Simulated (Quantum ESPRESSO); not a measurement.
## O K ELNES/XANES of RbHO (Cmc2_1) from DFT

Aim: the near-edge shape at the O K edge of RbHO (Cmc2_1), and what the core hole does to it.

Main program and level: Quantum ESPRESSO 7.5; X-ray absorption near-edge structure, plane-wave PAW LDA, one-electron final states by a Lanczos continued fraction.

## 1. Set-up

Symmetry: Cmc2_1, No. 36, orthorhombic system. The conventional cell has a = 4.118 Å, b = 10.788 Å, c = 4.203 Å, α = 90.00°, β = 90.00°, γ = 90.00°. Nearest to Rb lie 4 H at 2.81 to 2.82 Å and 7 O at 2.85 to 3.28 Å. Nearest to O lie 3 H at 0.98 to 3.11 Å and 7 Rb at 2.85 to 3.28 Å. Nearest to H lie 2 O at 0.98 to 2.01 Å and 2 H at 2.21 Å and 4 Rb at 2.81 to 2.82 Å. Farther neighbours and most contacts between anions are not listed.

## 2. Ground state of the crystal

A plain self-consistent run shows whether there is a gap, which decides the set-up of the core-hole run.

The PAW data sets are made with ld1.x, with reconstruction data.

scf.in

```
&control
   calculation='scf', prefix='x', pseudo_dir='../pp', outdir='tmp', tprnfor=.true.
/
&system
   ibrav=0, nat=6, ntyp=4, nbnd=20
   ecutwfc=50, ecutrho=360
   occupations='smearing', smearing='mv', degauss=0.015
/
&electrons
   conv_thr=6.0e-08, electron_maxstep=120
   mixing_beta=0.5
/
ATOMIC_SPECIES
Rb 1.0 Rb.lda-spn-kjpaw.UPF
O3 1.0 O.lda-n-kjpaw.UPF
O 1.0 O.lda-n-kjpaw.UPF
H 1.0 H.lda-n-kjpaw.UPF
CELL_PARAMETERS angstrom
  2.05889630 -5.39404481 0.00000000
  2.05889630 5.39404481 0.00000000
  0.00000000 0.00000000 4.20268733
ATOMIC_POSITIONS crystal
Rb   0.36178992 0.63821008 0.76105990
Rb   0.63821008 0.36178992 0.26105990
O3   0.09820910 0.90179090 0.73753985
O    0.90179090 0.09820910 0.23753985
H    0.03224835 0.96775165 0.89679226
H    0.96775165 0.03224835 0.39679226
K_POINTS automatic
7 7 6 0 0 0
```

Run with:

```
$ OMP_NUM_THREADS=1 mpirun --oversubscribe --bind-to none -np 4 pw.x -nk 4 -in scf.in > scf.out
```

Output:

```text
     [... banner and references ...]
using ibrav=0 with symmetry is DISCOURAGED, use correct ibrav instead

     G-vector sticks info
     --------------------

     Using Slab Decomposition

     bravais-lattice index     =            0
     lattice parameter (alat)  =      10.9106  a.u.
     unit-cell volume          =     629.9451 (a.u.)^3
     number of atoms/cell      =            6
     number of atomic types    =            4
     number of electrons       =        32.00
     number of Kohn-Sham states=           20
     kinetic-energy cutoff     =      50.0000  Ry
     charge density cutoff     =     360.0000  Ry
     scf convergence threshold =      6.0E-08
     mixing beta               =       0.5000
     number of iterations used =            8  plain     mixing
     Exchange-correlation= SLA  PZ   NOGX NOGC
                           (   1   1   0   0   0   0   0)

     celldm(1)=  10.910575  celldm(2)=   0.000000  celldm(3)=   0.000000
     celldm(4)=   0.000000  celldm(5)=   0.000000  celldm(6)=   0.000000

     crystal axes: (cart. coord. in units of alat)
               a(1) = (   0.356604  -0.934256   0.000000 )
               a(2) = (   0.356604   0.934256   0.000000 )
               a(3) = (   0.000000   0.000000   0.727911 )

     reciprocal axes: (cart. coord. in units 2 pi/alat)
               b(1) = (  1.402117 -0.535185  0.000000 )
               b(2) = (  1.402117  0.535185 -0.000000 )
               b(3) = ( -0.000000  0.000000  1.373794 )

     PseudoPot. #1 for Rb:     Pseudo is Projector augmented-wave + core cor, Zval =  9.0

     ../pp/O.lda-n-kjpaw.UPF
     Pseudo is Projector augmented-wave + core cor, Zval =  6.0
     Shape of augmentation charge: PSQ
     Using radial grid of 1095 points,  4 beta functions with:
                l(1) =   0
                l(2) =   0
                l(3) =   1
                l(4) =   1
     Q(r) pseudized with 0 coefficients

     ../pp/O.lda-n-kjpaw.UPF
     Pseudo is Projector augmented-wave + core cor, Zval =  6.0
     Shape of augmentation charge: PSQ
     Using radial grid of 1095 points,  4 beta functions with:
                l(1) =   0
                l(2) =   0
                l(3) =   1
                l(4) =   1
     Q(r) pseudized with 0 coefficients

     ../pp/H.lda-n-kjpaw.UPF
     Pseudo is Projector augmented-wave, Zval =  1.0
     Shape of augmentation charge: PSQ
     Using radial grid of  929 points,  2 beta functions with:
                l(1) =   0
                l(2) =   0
     Q(r) pseudized with 0 coefficients

     atomic species   valence    mass     pseudopotential
     Rb                9.00     1.00000     Rb( 1.00)
     O3                6.00     1.00000     O ( 1.00)
     O                 6.00     1.00000     O ( 1.00)
     H                 1.00     1.00000     H ( 1.00)

      2 Sym. Ops. (no inversion) found

   Cartesian axes

     site n.     atom                  positions (alat units)
         1        Rb     tau(   1) = (   0.3566036   0.2582471   0.5539839  )
         2        Rb     tau(   2) = (   0.3566036  -0.2582471   0.1900284  )
         3        O3     tau(   3) = (   0.3566036   0.7507509   0.5368634  )
         4        O      tau(   4) = (   0.3566036  -0.7507509   0.1729079  )
         5        H      tau(   5) = (   0.3566036   0.8739994   0.6527850  )
         6        H      tau(   6) = (   0.3566036  -0.8739994   0.2888295  )

     number of k points=    88  Marzari-Vanderbilt smearing, width (Ry)=  0.0150
                       cart. coord. in units 2pi/alat
        k(    1) = (   0.0000000   0.0000000   0.0000000), wk =   0.0068027
        k(    2) = (   0.0000000   0.0000000   0.2289657), wk =   0.0136054
        k(    3) = (   0.0000000   0.0000000   0.4579314), wk =   0.0136054
        k(    4) = (   0.0000000   0.0000000  -0.6868971), wk =   0.0068027
[...]
k = 0.8012 0.0000-0.6869 (  3766 PWs)   bands (ev):

[...]
k = 1.0015 0.0765-0.6869 (  3770 PWs)   bands (ev):

[...]
k =-0.2003-0.3823-0.6869 (  3758 PWs)   bands (ev):

[...]
k = 0.0000-0.3058 0.0000 (  3751 PWs)   bands (ev):

[...]
k = 0.0000-0.3058 0.2290 (  3777 PWs)   bands (ev):

[...]
k = 0.0000-0.3058 0.4579 (  3755 PWs)   bands (ev):

[...]
k = 0.0000-0.3058-0.6869 (  3764 PWs)   bands (ev):

[...]
k = 1.2018 0.0000 0.0000 (  3772 PWs)   bands (ev):

[...]
k = 1.2018 0.0000 0.2290 (  3762 PWs)   bands (ev):

[...]
k = 1.2018 0.0000 0.4579 (  3756 PWs)   bands (ev):

[...]
k = 1.2018 0.0000-0.6869 (  3774 PWs)   bands (ev):

[...]
k =-0.0000-0.4587 0.0000 (  3747 PWs)   bands (ev):

[...]
k =-0.0000-0.4587 0.2290 (  3758 PWs)   bands (ev):

[...]
k =-0.0000-0.4587 0.4579 (  3768 PWs)   bands (ev):

[...]
k =-0.0000-0.4587-0.6869 (  3746 PWs)   bands (ev):

[...]
k =-0.2003 0.0765-0.2290 (  3766 PWs)   bands (ev):

[...]
k =-0.2003 0.0765-0.4579 (  3768 PWs)   bands (ev):

[...]
k =-0.4006 0.1529-0.2290 (  3745 PWs)   bands (ev):

[...]
k =-0.4006 0.1529-0.4579 (  3764 PWs)   bands (ev):

[...]
k =-0.6009 0.2294-0.2290 (  3749 PWs)   bands (ev):

[...]
k =-0.8012 0.1529-0.4579 (  3765 PWs)   bands (ev):

[...]
k = 0.4006-0.3058-0.2290 (  3759 PWs)   bands (ev):

[...]
k = 0.4006-0.3058-0.4579 (  3769 PWs)   bands (ev):

[...]
k = 0.2003-0.2294-0.2290 (  3762 PWs)   bands (ev):

[...]
k = 0.2003-0.2294-0.4579 (  3754 PWs)   bands (ev):

[...]
k =-1.0015 0.0765-0.2290 (  3767 PWs)   bands (ev):

[...]
k =-1.0015 0.0765-0.4579 (  3759 PWs)   bands (ev):

[...]
k = 0.2003-0.3823-0.4579 (  3763 PWs)   bands (ev):

[...]
k =-0.0000-0.3058-0.2290 (  3777 PWs)   bands (ev):

[...]
k =-0.0000-0.3058-0.4579 (  3755 PWs)   bands (ev):

[...]
9.1720   9.6179  10.4400  10.8888

          k = 0.0000-0.4587-0.2290 (  3758 PWs)   bands (ev):

[...]
-5.1023  -5.0902  -0.5037  -0.1526   3.0682   3.2200   3.2696   3.5137
     8.9892   9.1065   9.8728  10.8546

          k = 0.0000-0.4587-0.4579 (  3768 PWs)   bands (ev):

   -21.2640 -21.2403 -12.9668 -12.6080  -5.7669  -5.6886  -5.3499  -5.1371
    -5.1370  -5.0063  -0.6080  -0.3152   3.0514   3.0984   3.1697   3.2912
     9.4644   9.7216  10.3549  11.1109

     the Fermi energy is     4.5655 ev

!    total energy              =    -549.45467334 Ry
     total all-electron energy =    -12212.563417 Ry
     estimated scf accuracy    <       0.00000002 Ry
     smearing contrib. (-TS)   =       0.00000000 Ry
     internal energy E=F+TS    =    -549.45467334 Ry

     The total energy is F=E-TS. E is the sum of the following terms:
     one-electron contribution =     -42.64993528 Ry
     hartree contribution      =      37.58793021 Ry
     xc contribution           =     -54.82036496 Ry
     ewald contribution        =    -122.23252314 Ry
     one-center paw contrib.   =    -367.33978017 Ry

     convergence has been achieved in  13 iterations

     Forces acting on atoms (cartesian axes, Ry/au):

     atom    1 type  1   force =    -0.00000000    0.00041823    0.00123106
     atom    2 type  1   force =     0.00000000   -0.00042103    0.00123080
     atom    3 type  2   force =     0.00000000   -0.01914780   -0.02268230
     atom    4 type  3   force =    -0.00000000    0.01915165   -0.02268632
     atom    5 type  4   force =    -0.00000000    0.02157122    0.02145410
     atom    6 type  4   force =    -0.00000000   -0.02157228    0.02145265

     Total force =     0.060143     Total SCF correction =     0.000213

     XML data file, charge density, pseudopotentials, collected wavefunctions

=------------------------------------------------------------------------------=
   JOB DONE.
=------------------------------------------------------------------------------=
```

The job ended after 44 s (4 MPI ranks of Arm Neoverse V2, shared host; peak memory 0.18 GiB; 2.9 min of CPU time).

Absorbing atoms carry a label of their own (element plus a letter or digit), as the spectrum program needs them as separate species.

The mesh shows a gap of 3.41 eV, so the hole is first treated in a charged cell, without the excited electron.

## 3. Spectrum without a core hole, O atom 3

Without a hole the spectrum is the empty density of states of the right symmetry on the absorber, weighted by matrix elements. It needs only the small cell and serves as the baseline.

The absorber has 1 H at 0.98 Å, 3 Rb at 2.85 to 2.90 Å, 2 Rb at 3.04 Å and 2 Rb at 3.28 Å (8-fold, site symmetry m).

xspectra.in

```
&input_xspectra
   calculation='xanes_dipole', edge='K'
   prefix='x', outdir='tmp', xiabs=2, xe0=5.3471
   xonly_plot=.false., x_save_file='xanes.sav'
   xniter=3000, xcheck_conv=20, xerror=0.005
   xcoordcrys=.false., xepsilon(1)=1, xepsilon(2)=0, xepsilon(3)=0
/
&plot
   xnepoint=413, xemin=-10, xemax=45, terminator=.true., cut_occ_states=.true.
   xgamma=0.4
/
&pseudos
   filecore='../O.wfc'
/
&cut_occ
   cut_desmooth=0.1, cut_stepl=0.05, cut_stepu=0.05, cut_ierror=1e-5
/
6 6 5 0 0 0
```

Run with:

```
$ OMP_NUM_THREADS=1 mpirun --oversubscribe --bind-to none -np 4 xspectra.x -nk 4 -in xspectra.in > xspectra.out
```

Output:

```text
     [... banner and references ...]
Reading input_file

     calculation: xanes_dipole

     xepsilon  [cartesian coordinates]:   1.000000   0.000000   0.000000

     xonly_plot: FALSE
        => complete calculation: Lanczos + spectrum plot

     filecore (core-wavefunction file): ../O.wfc

     main plot parameters:
        cut_occ_states: TRUE
        gamma_mode:  constant
        -> using xgamma [eV]:  0.40
        xemin [eV]: -10.00
        xemax [eV]:  45.00
        xnepoint:  413
        xe0 [eV]:   5.347100 (energy zero read in input file)

[...]
Results of STEP 1 successfully written in x_save_file
     x_save_file name:
     ->  xanes.sav
     x_save_file version:  2

     ... End STEP 1 ...

     ... Begin STEP 2 ...

     The spectrum is calculated using the following parameters:
        xe0 [eV]:    5.3471
        the occupied states are elimintate from the spectrum
        xemin [eV]: -10.00
        xemax [eV]:  45.00
        xnepoint:  413
        constant broadening parameter [eV]:    0.400
        Core level energy [eV]:  -543.1
         (from electron binding energy of neutral atoms in X-ray data booklet)

     Cross-section successfully written in xanes.dat

     ... End STEP 2 ...

                                END JOB XSpectra
```

Wall time 2.2 min (4 MPI ranks); peak memory 0.13 GiB.

The O K spectrum, O atom 3, no core hole (energy from the lowest empty level; intensity scaled to a mean of 1 over the first 20 eV; the points at xe0, where the cut of filled states can leave a spike, are interpolated; polarised curves are means over the symmetry-equivalent atoms):

```
E (eV)  isotropic  ε ∥ x  ε ∥ y  ε ∥ z
 -2.00       0.04   0.04   0.04   0.04
 -1.25       0.05   0.05   0.05   0.05
 -0.50       0.07   0.07   0.07   0.07
  0.25       0.12   0.12   0.12   0.11
  1.00       0.24   0.23   0.24   0.25
  1.75       0.49   0.51   0.51   0.45
  2.50       1.04   1.09   1.04   0.99
  3.25       1.07   1.07   1.29   0.86
  4.00       1.38   1.44   1.44   1.27
  4.75       1.47   1.82   1.23   1.35
  5.50       1.77   2.04   1.65   1.63
  6.25       1.77   1.49   1.90   1.94
  7.00       1.59   1.15   1.55   2.06
  7.75       1.56   1.12   1.30   2.26
  8.50       1.57   1.39   1.43   1.90
  9.25       1.40   0.77   1.77   1.65
 10.00       1.17   0.52   1.63   1.38
 10.75       1.03   0.67   1.45   0.96
 11.50       0.83   0.64   1.12   0.72
 12.25       0.74   0.57   1.00   0.64
 13.00       0.83   0.53   1.27   0.69
 13.75       0.71   0.49   0.97   0.67
 14.50       0.70   0.63   0.57   0.89
 15.25       0.88   1.15   0.61   0.89
 16.00       0.88   1.21   0.67   0.77
 16.75       0.80   1.04   0.69   0.67
 17.50       0.72   0.98   0.60   0.58
 18.25       0.70   0.86   0.63   0.61
 19.00       0.72   0.95   0.67   0.52
 19.75       0.62   0.66   0.64   0.56
 20.50       0.80   0.75   0.89   0.74
 21.25       0.85   0.74   0.87   0.95
 22.00       0.83   0.72   0.89   0.89
 22.75       0.83   0.70   0.90   0.90
 23.50       0.81   0.66   0.86   0.92
 24.25       0.79   0.64   0.80   0.93
 25.00       0.80   0.60   0.76   1.03
 25.75       0.74   0.61   0.77   0.85
 26.50       0.82   0.66   0.87   0.93
 27.25       0.85   0.79   0.85   0.89
 28.00       0.88   0.78   0.91   0.94
 28.75       0.81   0.74   0.84   0.85
 29.50       0.77   0.75   0.81   0.74
 30.25       0.86   0.81   0.93   0.84
 31.00       0.72   0.64   0.81   0.71
 31.75       0.68   0.62   0.75   0.66
```

Main maxima below 24 eV (height): 2.7 eV (1.07), 6.1 eV (1.78), 8.2 eV (1.64), 13.0 eV (0.83), 15.9 eV (0.89) and 21.4 eV (0.86). A K edge sees empty p states on the absorber.

## 4. Another broadening

The final state's lifetime shortens with energy, so measured features broaden above the edge; the saved Lanczos coefficients are redrawn with a width that grows.

xspectra_plot.in

```
&input_xspectra
   calculation='xanes_dipole', edge='K'
   prefix='x', outdir='tmp', xiabs=2, xe0=5.3471
   xonly_plot=.true., x_save_file='xanes.sav'
   xniter=3000, xcheck_conv=20, xerror=0.005
   xcoordcrys=.false., xepsilon(1)=1, xepsilon(2)=0, xepsilon(3)=0
/
&plot
   xnepoint=413, xemin=-10, xemax=45, terminator=.true., cut_occ_states=.true.
   gamma_mode='variable', gamma_energy(1)=4, gamma_energy(2)=25, gamma_value(1)=0.3, gamma_value(2)=2.5
/
&pseudos
   filecore='../O.wfc'
/
&cut_occ
   cut_desmooth=0.1, cut_stepl=0.05, cut_stepu=0.05, cut_ierror=1e-5
/
6 6 5 0 0 0
```

Run with:

```
$ OMP_NUM_THREADS=1 xspectra.x -in xspectra_plot.in > xspectra_plot.out
```

Output:

```text
     [... banner and references ...]
Reading input_file
     -------------------------------------------------------------------------

     calculation: xanes_dipole

     xonly_plot: TRUE
        => only the spectrum plot

     main plot parameters:
        cut_occ_states: TRUE
        gamma_mode:  variable
        -> first, constant up to point ( 4.00, 0.30) [eV]
        -> then, linear up to point (25.00, 2.50) [eV]
        -> finally, constant up to xemax
        xemin [eV]: -10.00
        xemax [eV]:  45.00
        xnepoint:  413
[...]
xemin [eV]: -10.00
        xemax [eV]:  45.00
        xnepoint:  413
        energy-dependent broadening parameter:
         -> first, constant up to point ( 4.00, 0.30) [eV]
         -> then, linear up to point (25.00, 2.50) [eV]
         -> finally, constant up to xemax
        Core level energy [eV]:  -543.1
         (from electron binding energy of neutral atoms in X-ray data booklet)

     Cross-section successfully written in xanes.dat

     -------------------------------------------------------------------------
                                END JOB XSpectra
     -------------------------------------------------------------------------
[key lines of the parts left out:]
Fermi level [eV]:   3.6441
```

Wall time 6.9 s (1 MPI rank); peak memory 0.05 GiB.

With a Lorentzian half width 0.3 eV up to 4 eV, rising linearly to 2.5 eV at 25 eV (counted from xe0, 1.7 eV below the zero used here), the maxima are 2.6 eV (1.14) and 5.9 eV (1.69).

## 5. Reference energy of the supercell

The photon energy needs a difference of total energies, so the cell and mesh of the coming hole run are first run without a hole.

scf.in

```
&control
   calculation='scf', prefix='x', pseudo_dir='../pp', outdir='tmp', tprnfor=.true.
/
&system
   ibrav=0, nat=12, ntyp=3, nbnd=36
   ecutwfc=50, ecutrho=360
   occupations='fixed'
/
&electrons
   conv_thr=1.2e-07, electron_maxstep=120
   mixing_beta=0.5
/
ATOMIC_SPECIES
Rb 1.0 Rb.lda-spn-kjpaw.UPF
O 1.0 O.lda-n-kjpaw.UPF
H 1.0 H.lda-n-kjpaw.UPF
CELL_PARAMETERS angstrom
  2.05889630 -5.39404481 0.00000000
  4.11779260 0.00000000 4.20268733
  -4.11779260 0.00000000 4.20268733
ATOMIC_POSITIONS crystal
Rb   0.72357984 0.69963499 0.06142491
Rb   0.72357984 0.19963499 0.56142491
Rb   0.27642016 0.31142491 0.94963499
Rb   0.27642016 0.81142491 0.44963499
O    0.19641820 0.81966538 0.91787447
O    0.19641820 0.31966538 0.41787448
O    0.80358180 0.16787447 0.06966538
O    0.80358180 0.66787447 0.56966538
H    0.06449670 0.93227196 0.96452030
H    0.06449670 0.43227196 0.46452031
H    0.93550330 0.21452030 0.18227196
H    0.93550330 0.71452030 0.68227196
K_POINTS automatic
4 3 3 0 0 0
```

Run with:

```
$ OMP_NUM_THREADS=1 mpirun --oversubscribe --bind-to none -np 4 pw.x -nk 4 -in scf.in > scf.out
```

Output:

```text
     [... banner and references ...]
[banner, memory and clock lines left out]
Found identity + (  0.0000  0.5000 -0.5000) symmetry
     This is a supercell, fractional translations are disabled

     G-vector sticks info

     bravais-lattice index     =            0
     lattice parameter (alat)  =      10.9106  a.u.
     unit-cell volume          =    1259.8902 (a.u.)^3
     number of atoms/cell      =           12
     number of atomic types    =            3
[...]
Forces acting on atoms (cartesian axes, Ry/au):

     atom    1 type  1   force =    -0.00000040    0.00046968    0.00127141
     atom    2 type  1   force =     0.00000148    0.00047095    0.00127112
     atom    3 type  1   force =    -0.00000025   -0.00046974    0.00127001
[...]
atom   11 type  3   force =     0.00000039   -0.02153270    0.02144750
     atom   12 type  3   force =     0.00000111   -0.02152880    0.02144509

     Total force =     0.085076     Total SCF correction =     0.000141

     XML data file, charge density, pseudopotentials, collected wavefunctions
[key lines of the parts left out:]
!    total energy              =   -1098.90926360 Ry
convergence has been achieved in  18 iterations
```

Wall time 55 s (4 MPI ranks); peak memory 0.27 GiB; 3.7 min of CPU time.

Reference energy: -332320.779 eV with the cores included.

(Part 1 of 3 ends here.)

[Banner, clock and machine lines of the logs are left out without a mark of their own.]

[Logs are printed without paths, hosts, clocks, repeated set-up lines and the standing remarks that a program may print on its own settings, such as how far it seeks lower states.]

[Hosts, paths, dates, database ids (printed as entryN), source tags and the programs' standing remarks are cut or masked in the printed files.]

[Lists of maxima count a maximum above −3 eV only where it reaches 4 % of the highest in the window and stands out from its surroundings by 2 % of it (1.5 % where it reaches 55 %); shoulders and weaker maxima are passed over, and of the rest the first, up to two pre-edge ones and the few strongest are named.]
